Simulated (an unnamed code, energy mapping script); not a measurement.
# CrP2S7 monolayer: energy mapping under PBE+U (3.5 eV), part 2 of 3

How strongly do the moments of CrP2S7 monolayer couple under PBE+U (3.5 eV)? The plan is to run several orders and fit a Heisenberg model.

PBE with U = 3.5 eV on Cr d, ortho-atomic projectors; plane waves, U on orthogonalised atomic orbitals unless named otherwise, collinear spin, no spin–orbit coupling.

So far: Set-up; Probe run; A run to fix the orbital filling.

## (4) Parallel start in cell A (20 atoms)

The parallel order is the zero of energy for this cell and mesh.

The input, input.yaml:

```yaml
crystal:
  lattice:
    - [6.392835054, 5.0e-09, 0.0]
    - [-1.280826, 12.721353892, 0.0]
    - [0.0, 0.0, 18.519958]
  atoms:
    - { symbol: Cr, position: [0.506891, 0.2465545, 0.5], spin: 3.0 }
    - { symbol: Cr, position: [0.506891, 0.7465545, 0.5], spin: 3.0 }
    - { symbol: S, position: [0.505147, 0.082182, 0.559537] }
    - { symbol: S, position: [0.505147, 0.582182, 0.559537] }
    - { symbol: S, position: [0.209527, 0.2739945, 0.576631] }
    - { symbol: S, position: [0.209527, 0.7739945, 0.576631] }
    - { symbol: S, position: [0.343746, 0.1448135, 0.404969] }
    - { symbol: S, position: [0.343746, 0.6448135, 0.404969] }
    - { symbol: S, position: [0.710373, 0.328127, 0.595031] }
    - { symbol: S, position: [0.710373, 0.828127, 0.595031] }
    - { symbol: S, position: [0.452011, 0.3952365, 0.423369] }
    - { symbol: S, position: [0.452011, 0.8952365, 0.423369] }
    - { symbol: S, position: [0.835636, 0.2474265, 0.440463] }
    - { symbol: S, position: [0.835636, 0.7474265, 0.440463] }
    - { symbol: P, position: [0.962503, 0.3304445, 0.52683] }
    - { symbol: P, position: [0.962503, 0.8304445, 0.52683] }
    - { symbol: S, position: [0.015556, 0.492222, 0.5] }
    - { symbol: S, position: [0.015556, 0.992222, 0.5] }
    - { symbol: P, position: [0.339111, 0.0187485, 0.47317] }
    - { symbol: P, position: [0.339111, 0.5187485, 0.47317] }
magnetization:
  spin_polarized: true
kpoints:
  mp_grid: { grid: [6, 3, 1] }
hamiltonian:
  xc: pbe
  hubbard:
    sites:
      - { species: Cr, l: d, u_eff: 3.5 }
      - { site: 0, l: d, u_eff: 3.5, starting_ns: [{ spin: up, occupation_matrix: cr1_major }, { spin: down, occupation_matrix: cr1_minor }] }
      - { site: 1, l: d, u_eff: 3.5, starting_ns: [{ spin: up, occupation_matrix: cr1_major }, { spin: down, occupation_matrix: cr1_minor }] }
    projectors: ortho-atomic
    occupation_matrices:
      cr1_major:
        matrix:
          - [0.93, 0.08, 0.089, 0.005, -0.052]
          - [0.08, 0.695, -0.048, -0.162, 0.07]
          - [0.089, -0.048, 0.685, 0.129, 0.108]
          - [0.005, -0.162, 0.129, 0.738, -0.016]
          - [-0.052, 0.07, 0.108, -0.016, 0.893]
      cr1_minor:
        matrix:
          - [0.083, -0.046, -0.051, -0.003, 0.028]
          - [-0.046, 0.209, 0.037, 0.079, -0.037]
          - [-0.051, 0.037, 0.216, -0.062, -0.056]
          - [-0.003, 0.079, -0.062, 0.177, 0.007]
          - [0.028, -0.037, -0.056, 0.007, 0.112]
scf:
  occupations: { method: fermi_dirac, width: 0.05 }
output:
  eigenvalues: true
  write_density: true
  write_potential: true
  elf: true
  volumetric_format: npy
```

On the command line:

```bash
$ dft run input.yaml --threads 4 --pin off --max-ram 8192MiB --backend cpu --events-out ev --progress --plain --runs-dir out
```

Numbers of over 12 decimals in the logs are rounded to 6 here.

Log:

```text
[...]
Crystal: 20 atoms, lattice volume = 1506.145 Å³
Basis set: ecut = 420 eV, 29459 PW (Γ)
Bands: 89, of which v1, the nominal top of the filled ones, is band 66 counted from 1 (65 counted from 0)
Symmetry: 2 space group operations
[...]
k-points: 10 of 18 (time reversal used)
[...]
Starting moments: Σ|m| = 6 μB on 2 of 20 sites
[...]
SCF iter   1: F=—  HF=-22414.923250 eV  |F-HF|=—  |Δ(HF+E_count)|=         —  Δρ=3.97e-2 (↑3.97e-2 ↓1.68e-2)  dr2=5.46e1  dr2_m=3.22e0  M=4.000 μB ∫|m|=5.290 μB  β_m=0.30  ethr=3.10e-3  ⟨swp⟩=7.8  Hψ=8687  notcnv=0  defer=71
[...]
SCF iter  19: F=-22407.811660 eV  HF=-22407.811660 eV  |F-HF|=4.71e-9  |Δ(HF+E_count)|=   2.60e-8  Δρ=6.84e-7 (↑6.84e-7 ↓4.97e-7)  dr2=1.26e-8  dr2_m=1.65e-9  M=4.006 μB ∫|m|=8.835 μB  ethr=7.58e-11  ⟨swp⟩=12.2  Hψ=8487  notcnv=0
SCF 1 converged in 19 iterations: F = -22407.811660 eV  dr2 = 1.26e-8
[...]
WARN: The output density's exchange-correlation potential varies sharply where the density is thin. Do not read a vacuum level from v_tot or v_xc, or from such a field of the output density. On a cell that repeats whose density bears no net charge and no dipole along the vacuum's axis use v_es (v_loc + v_h of the components); under efield.dipole_correction with no amplitude use v_es + v_field, which holds any externa [...]
SCF converged after 19 iterations
Magnetization: 4.0065 μB (68.0032 up, 63.9968 down)
Absolute magnetization: 8.8328 μB (∫|ρ↑−ρ↓|, with the PAW one-centre terms)
[...]
Per-site moments (μB) at R_I (Å): [(2.755611, 0.976640), (2.755611, 0.976640), (-0.125434, 0.842390), (-0.125434, 0.842390), (-0.087719, 0.834613), (-0.087719, 0.834613), (-0.089171, 0.843828), (-0.089171, 0.843828), (-0.089172, 0.843828), (-0.089172, 0.843828), (-0.087718, 0.834613), (-0.087718, 0.834613), (-0.125433, 0.842390), (-0.125433, 0.842390), (0.013102, 0.834613), (0.013102, 0.834613), (-0.039814, 0.875025), (-0.039814, 0.875025), (0.013102, 0.834613), (0.013102, 0.834613)]
Free energy (F): -22407.811660 eV
[...]
Internal energy: -22407.738889 eV  (E = F + TS)
E sigma→0 (E₀):  -22407.775274 eV
Entropy (-TS):   -0.072771 eV (-3.639 meV/atom)
Fermi energy:    -3.175429 eV
[...]
--- Specified on-site occupations, and those of the state reported ---
  electrons in the specified blocks: 9.4760 specified, 9.4764 found
  site 0 (l=d) ↑: largest change of an orbital's occupation 0.0016; electrons 3.9410 specified, 3.9414 found; spectral distance 0.0020
[...]
site 0 (l=d) ↓: largest change of an orbital's occupation 0.0011; electrons 0.7970 specified, 0.7968 found; spectral distance 0.0012
[...]
--- Band table (eV; the first three rows and the last of 20) ---
  k-point 0 ↑: bands = [... 62 lower, -3.6064, -3.5725, -3.5656, -3.5348, -3.3393, -3.1225, -3.0585, -3.0106, ... 19 higher]
  k-point 1 ↑: bands = [... 62 lower, -3.6693, -3.6294, -3.5373, -3.5262, -3.2954, -3.2079, -3.0501, -3.0304, ... 19 higher]
  k-point 2 ↑: bands = [... 62 lower, -3.6693, -3.6337, -3.5262, -3.4925, -3.3239, -3.2079, -3.0614, -3.0501, ... 19 higher]
  k-point 9 ↓: bands = [... 62 lower, -3.5869, -3.5463, -0.5915, -0.5541, -0.0341, 0.0230, 0.2346, 0.2499, ... 19 higher]
Occupation matrices written to <dir>
```

Wall time 3.2 min (4 threads of Arm Neoverse V1, shared host); peak memory 5 GiB.

Spin moment in the sphere by atom:

```
atom  spin moment in the sphere (μB)
 Cr1                            2.76
 Cr2                            2.76
  S3                           -0.13
  S4                           -0.13
  S5                           -0.09
  S6                           -0.09
  S7                           -0.09
  S8                           -0.09
  S9                           -0.09
 S10                           -0.09
 S11                           -0.09
 S12                           -0.09
 S13                           -0.13
 S14                           -0.13
 P15                            0.01
 P16                            0.01
 S17                           -0.04
 S18                           -0.04
 P19                            0.01
 P20                            0.01
```

The run ends ferromagnetic.

Spin density in the cb plane at fractional x = 0.339, with atoms of S and P within 0.2 Å of it.

Values in units of 1e-2 e/Å³, 13 rows by 16 columns, each cell a mean:
```
 0.0  0.0  0.0  0.0  0.0 -0.1 -0.8  0.2 -0.1 -0.1  0.0  0.0  0.0  0.0  0.0  0.0
 0.0  0.0  0.0  0.0  0.0 -0.1 -2.0 -1.5 -0.1 -0.6 -0.1  0.0  0.0  0.0  0.0  0.0
 0.0  0.0  0.0  0.0  0.0  0.0 -0.6  2.0  1.1 -2.2 -0.1  0.0  0.0  0.0  0.0  0.0
 0.0  0.0  0.0  0.0  0.0  0.0 -1.0  3.9  4.5 -0.2  0.0  0.0  0.0  0.0  0.0  0.0
 0.0  0.0  0.0  0.0  0.0 -0.5 -1.8 -0.9  0.6 -0.7  0.0  0.0  0.0  0.0  0.0  0.0
 0.0  0.0  0.0  0.0  0.0 -0.4 -1.1  0.2 -0.5 -1.0 -0.1  0.0  0.0  0.0  0.0  0.0
 0.0  0.0  0.0  0.0  0.0 -0.1 -0.3  0.2  0.0 -0.3  0.0  0.0  0.0  0.0  0.0  0.0
 0.0  0.0  0.0  0.0  0.0 -0.1 -1.4 -0.5 -0.1 -0.2  0.0  0.0  0.0  0.0  0.0  0.0
 0.0  0.0  0.0  0.0  0.0 -0.1 -1.7 -0.8  0.1 -1.6 -0.1  0.0  0.0  0.0  0.0  0.0
 0.0  0.0  0.0  0.0  0.0  0.0 -0.2  4.6  3.0 -1.3  0.0  0.0  0.0  0.0  0.0  0.0
 0.0  0.0  0.0  0.0  0.0 -0.1 -1.8  0.8  3.3 -0.1  0.0  0.0  0.0  0.0  0.0  0.0
 0.0  0.0  0.0  0.0  0.0 -0.7 -1.8 -0.6 -0.8 -1.2 -0.1  0.0  0.0  0.0  0.0  0.0
 0.0  0.0  0.0  0.0  0.0 -0.1 -0.3  0.4  0.1 -0.5  0.0  0.0  0.0  0.0  0.0  0.0
```
Columns run along c (18.5 Å), rows up along b (12.8 Å). Atoms in or near the plane, at fractional coordinates: S at (0.40, 0.14), S at (0.40, 0.64), P at (0.47, 0.02), P at (0.47, 0.52).

ELF in the cb plane at fractional x = 0.339, with atoms of S and P within 0.2 Å of it. It is the smooth field of the valence electrons, not physical close to the nuclei.

Values, 13 rows by 16 columns, each cell a mean:
```
0.00 0.00 0.00 0.00 0.01 0.25 0.60 0.68 0.28 0.07 0.01 0.00 0.00 0.00 0.00 0.00
0.00 0.00 0.00 0.00 0.05 0.58 0.88 0.63 0.19 0.46 0.21 0.01 0.00 0.00 0.00 0.00
0.00 0.00 0.00 0.00 0.00 0.11 0.39 0.31 0.51 0.83 0.45 0.03 0.00 0.00 0.00 0.00
0.00 0.00 0.00 0.00 0.04 0.37 0.61 0.36 0.30 0.51 0.19 0.01 0.00 0.00 0.00 0.00
0.00 0.00 0.00 0.00 0.17 0.80 0.46 0.55 0.25 0.31 0.06 0.00 0.00 0.00 0.00 0.00
0.00 0.00 0.00 0.00 0.09 0.52 0.69 0.57 0.63 0.77 0.36 0.01 0.00 0.00 0.00 0.00
0.00 0.00 0.00 0.00 0.00 0.06 0.37 0.40 0.48 0.33 0.12 0.00 0.00 0.00 0.00 0.00
0.00 0.00 0.00 0.00 0.04 0.52 0.81 0.68 0.14 0.13 0.05 0.00 0.00 0.00 0.00 0.00
0.00 0.00 0.00 0.00 0.02 0.38 0.77 0.54 0.38 0.76 0.39 0.02 0.00 0.00 0.00 0.00
0.00 0.00 0.00 0.00 0.01 0.09 0.28 0.19 0.46 0.76 0.37 0.02 0.00 0.00 0.00 0.00
0.00 0.00 0.00 0.00 0.11 0.68 0.65 0.53 0.18 0.23 0.05 0.00 0.00 0.00 0.00 0.00
0.00 0.00 0.00 0.00 0.17 0.77 0.59 0.61 0.46 0.64 0.21 0.01 0.00 0.00 0.00 0.00
0.00 0.00 0.00 0.00 0.02 0.17 0.45 0.30 0.63 0.64 0.31 0.01 0.00 0.00 0.00 0.00
```
Columns run along c (18.5 Å), rows up along b (12.8 Å). Atoms in or near the plane, at fractional coordinates: S at (0.40, 0.14), S at (0.40, 0.64), P at (0.47, 0.02), P at (0.47, 0.52).

## (5) Run 2 (compensated +−; cell A, 20 atoms)

This order reverses 2 of the 4 neighbours at 6.39 Å, counted for an average magnetic atom.

Edit input.yaml of step 4 so:

```diff
@@ -7,3 +7,3 @@
     - { symbol: Cr, position: [0.506891, 0.2465545, 0.5], spin: 3.0 }
-    - { symbol: Cr, position: [0.506891, 0.7465545, 0.5], spin: 3.0 }
+    - { symbol: Cr, position: [0.506891, 0.7465545, 0.5], spin: -3.0 }
     - { symbol: S, position: [0.505147, 0.082182, 0.559537] }
@@ -36,3 +36,3 @@
       - { site: 0, l: d, u_eff: 3.5, starting_ns: [{ spin: up, occupation_matrix: cr1_major }, { spin: down, occupation_matrix: cr1_minor }] }
-      - { site: 1, l: d, u_eff: 3.5, starting_ns: [{ spin: up, occupation_matrix: cr1_major }, { spin: down, occupation_matrix: cr1_minor }] }
+      - { site: 1, l: d, u_eff: 3.5, starting_ns: [{ spin: up, occupation_matrix: cr1_minor }, { spin: down, occupation_matrix: cr1_major }] }
     projectors: ortho-atomic
```

Log:

```text
[...]
Crystal: 20 atoms, lattice volume = 1506.145 Å³
Basis set: ecut = 420 eV, 29459 PW (Γ)
Bands: 89, of which v1, the nominal top of the filled ones, is band 66 counted from 1 (65 counted from 0)
Symmetry: 1 space group operations
[...]
k-points: 10 of 18 (time reversal used)
[...]
Starting moments: Σ|m| = 6 μB on 2 of 20 sites
Starting magnetic order: antiferromagnet; a translation exchanges its spin sublattices: spin-degenerate at every k-point
[...]
SCF iter   1: F=—  HF=-22414.895957 eV  |F-HF|=—  |Δ(HF+E_count)|=         —  Δρ=3.06e-2 (↑3.06e-2 ↓3.06e-2)  dr2=5.50e1  dr2_m=3.25e0  M=0.000 μB ∫|m|=5.250 μB  β_m=0.30  ethr=3.10e-3  ⟨swp⟩=7.4  Hψ=4256  notcnv=0  defer=116
[...]
SCF iter  20: F=-22407.722674 eV  HF=-22407.722674 eV  |F-HF|=9.11e-9  |Δ(HF+E_count)|=   2.69e-8  Δρ=1.44e-6 (↑1.44e-6 ↓1.44e-6)  dr2=2.80e-8  dr2_m=2.56e-8  M=0.000 μB ∫|m|=8.281 μB  ethr=7.58e-11  ⟨swp⟩=13.9  Hψ=4171  notcnv=0
SCF 1 converged in 20 iterations: F = -22407.722674 eV  dr2 = 2.80e-8
[...]
SCF converged after 20 iterations
Magnetization: 0.0000 μB (66.0000 up, 66.0000 down)
Absolute magnetization: 8.2794 μB (∫|ρ↑−ρ↓|, with the PAW one-centre terms)
[...]
Per-site moments (μB) at R_I (Å): [(2.756127, 0.976640), (-2.756127, 0.976640), (-0.044712, 0.842390), (0.044712, 0.842390), (-0.082192, 0.834613), (0.082192, 0.834613), (-0.073787, 0.843828), (0.073787, 0.843828), (-0.079614, 0.843828), (0.079614, 0.843828), (-0.058750, 0.834613), (0.058750, 0.834613), (-0.118216, 0.842390), (0.118216, 0.842390), (0.012138, 0.834613), (-0.012138, 0.834613), (-0.020257, 0.875025), (0.020257, 0.875025), (0.00267382, 0.834613), (-0.00267382, 0.834613)]
Free energy (F): -22407.722674 eV
[...]
Internal energy: -22407.622489 eV  (E = F + TS)
E sigma→0 (E₀):  -22407.672581 eV
Entropy (-TS):   -0.100185 eV (-5.009 meV/atom)
Fermi energy:    -3.224673 eV
[...]
--- Specified on-site occupations, and those of the state reported ---
  electrons in the specified blocks: 9.4760 specified, 9.4732 found
[...]
--- Band table (eV; the first three rows and the last of 20) ---
  k-point 0 ↑: bands = [... 62 lower, -3.6476, -3.5344, -3.4499, -3.2264, -3.0841, -1.1659, -0.7490, -0.6684, ... 19 higher]
  k-point 1 ↑: bands = [... 62 lower, -3.6174, -3.5507, -3.3957, -3.2895, -3.0958, -1.1556, -0.7470, -0.6269, ... 19 higher]
  k-point 2 ↑: bands = [... 62 lower, -3.6310, -3.5082, -3.4549, -3.2602, -3.1198, -1.1818, -0.8345, -0.5666, ... 19 higher]
  k-point 9 ↓: bands = [... 62 lower, -3.5662, -3.5002, -3.4224, -3.3564, -3.1999, -1.3032, -0.9851, -0.4762, ... 19 higher]
Occupation matrices written to <dir>
```

Run time: 99 s. Hardware: 4 threads; peak memory 4.9 GiB; 6.5 min of CPU time.

Spin moment in the sphere by atom:

```
atom  spin moment in the sphere (μB)
 Cr1                            2.76
 Cr2                           -2.76
  S3                           -0.04
  S4                            0.04
  S5                           -0.08
  S6                            0.08
  S7                           -0.07
  S8                            0.07
  S9                           -0.08
 S10                            0.08
 S11                           -0.06
 S12                            0.06
 S13                           -0.12
 S14                            0.12
 P15                            0.01
 P16                           -0.01
 S17                           -0.02
 S18                            0.02
 P19                            0.00
 P20                            0.00
```

The run ends antiferromagnetic, 51.35 meV a magnetic atom above the parallel order of its cell (energies taken at zero occupation width, not the printed F).

Spin density in the cb plane at fractional x = 0.339, with atoms of S and P within 0.2 Å of it.

Ten even steps from '0' (-8.75 × 1e-2 e/Å³) to '9' (8.75 × 1e-2 e/Å³), each cell a mean:
```
54554455544555555555444444444455555554554444
44454444555555555555555445555555555444455455
55544554445555555555555555555555544555455444
45455545444444445556544556555555545544444544
55555555444444455555433467655555444444444444
44444445444444455544201356555554444554555555
45444454455555444554300244554444444555455555
44555555555555554566422344554444444444444455
45455455555555555556544455544444444444455544
54445544455555556544555544444444444454444555
44554455555555555544444444444444444444455445
55554455555555555544444455555544445554454444
45445544455444444444555555555544444445445555
55545555444444444444444554444444444555544544
44455445554444444444444444444444455444544555
54544454555555554443455443444444454455555455
44444444555555544444566532344444555555555555
55555554555555544455798643444445555445444444
54555545544444555445699755445555555444544444
55444444444444445433577655445555555555555544
54544544444444444443455544455555555555544455
45554455544444443455444455555555555545555444
55445544444444444455555555555555555555544554
44445544444444444455555544444455554445545555
```
Columns run along c (18.5 Å), rows up along b (12.8 Å). Atoms in or near the plane, at fractional coordinates: S at (0.40, 0.14), S at (0.40, 0.64), P at (0.47, 0.02), P at (0.47, 0.52).

ELF in the cb plane at fractional x = 0.339, with atoms of S and P within 0.2 Å of it. It is the smooth field of the valence electrons, not physical close to the nuclei.

Ten even steps from '0' (0.00) to '9' (0.91), each cell a mean:
```
00000000000000012468755421100000000000000000
00000000000001368888863100000000000000000000
00000000000002589998741013331000000000000000
00000000000001368999731378875200000000000000
00000000000000012455312699986300000000000000
00000000000000000111111598875200000000000000
00000000000001256787411256542000000000000000
00000000000013699669721121100000000000000000
00000000000015899316631344310000000000000000
00000000000014799778754578874100000000000000
00000000000001345688537778875200000000000000
00000000000000000255005755653100000000000000
00000000000000012468755421100000000000000000
00000000000001368888863100000000000000000000
00000000000002589998741013331000000000000000
00000000000001368999731378875200000000000000
00000000000000012455312699986300000000000000
00000000000000000111111598875200000000000000
00000000000001256787411256542000000000000000
00000000000013699669721121100000000000000000
00000000000015899316631344310000000000000000
00000000000014799778754578874100000000000000
00000000000001345688537778875200000000000000
00000000000000000255005755653100000000000000
```
Columns run along c (18.5 Å), rows up along b (12.8 Å). Atoms in or near the plane, at fractional coordinates: S at (0.40, 0.14), S at (0.40, 0.64), P at (0.47, 0.02), P at (0.47, 0.52).

## (6) The same order with other settings

The input is changed once more, to see how this run answers a poor choice.

Edit input.yaml of step 5 so:

```diff
@@ -29,3 +29,3 @@
 kpoints:
-  mp_grid: { grid: [6, 3, 1] }
+  mp_grid: { grid: [6, 3, 1], kspacing: 0.3 }
 hamiltonian:
@@ -55,7 +55,4 @@
   occupations: { method: fermi_dirac, width: 0.05 }
+  max_iter: 50
 output:
   eigenvalues: true
-  write_density: true
-  write_potential: true
-  elf: true
-  volumetric_format: npy
```

Log:

```text
Error: invalid value for `kpoints.mp_grid.kspacing`: mutually exclusive with `grid` — set one or the other
```

It took 0.06 s on 4 threads; peak memory 0.08 GiB.

The program refused the input before any cycle.

The program's message: “Error: invalid value for `kpoints.mp_grid.kspacing`: mutually exclusive with `grid` — set one or the other”

The change that led to it: kpoints.mp_grid.kspacing = 0.3.

(Part 2 of 3 ends here.)

[Logs and program files are shortened in this print: banners, set-up blocks, solver, clock and traceback lines can be left out without a mark of their own.]

[Logs are printed without paths, hosts, clocks, repeated set-up lines and the standing remarks that a program may print on its own settings, such as how far it seeks lower states.]

[Hosts, paths, dates, database ids (printed as entryN), source tags and the programs' standing remarks are cut or masked in the printed files.]

[Where a cell is said to come from a database of computed structures, the database is the Materials Project.]
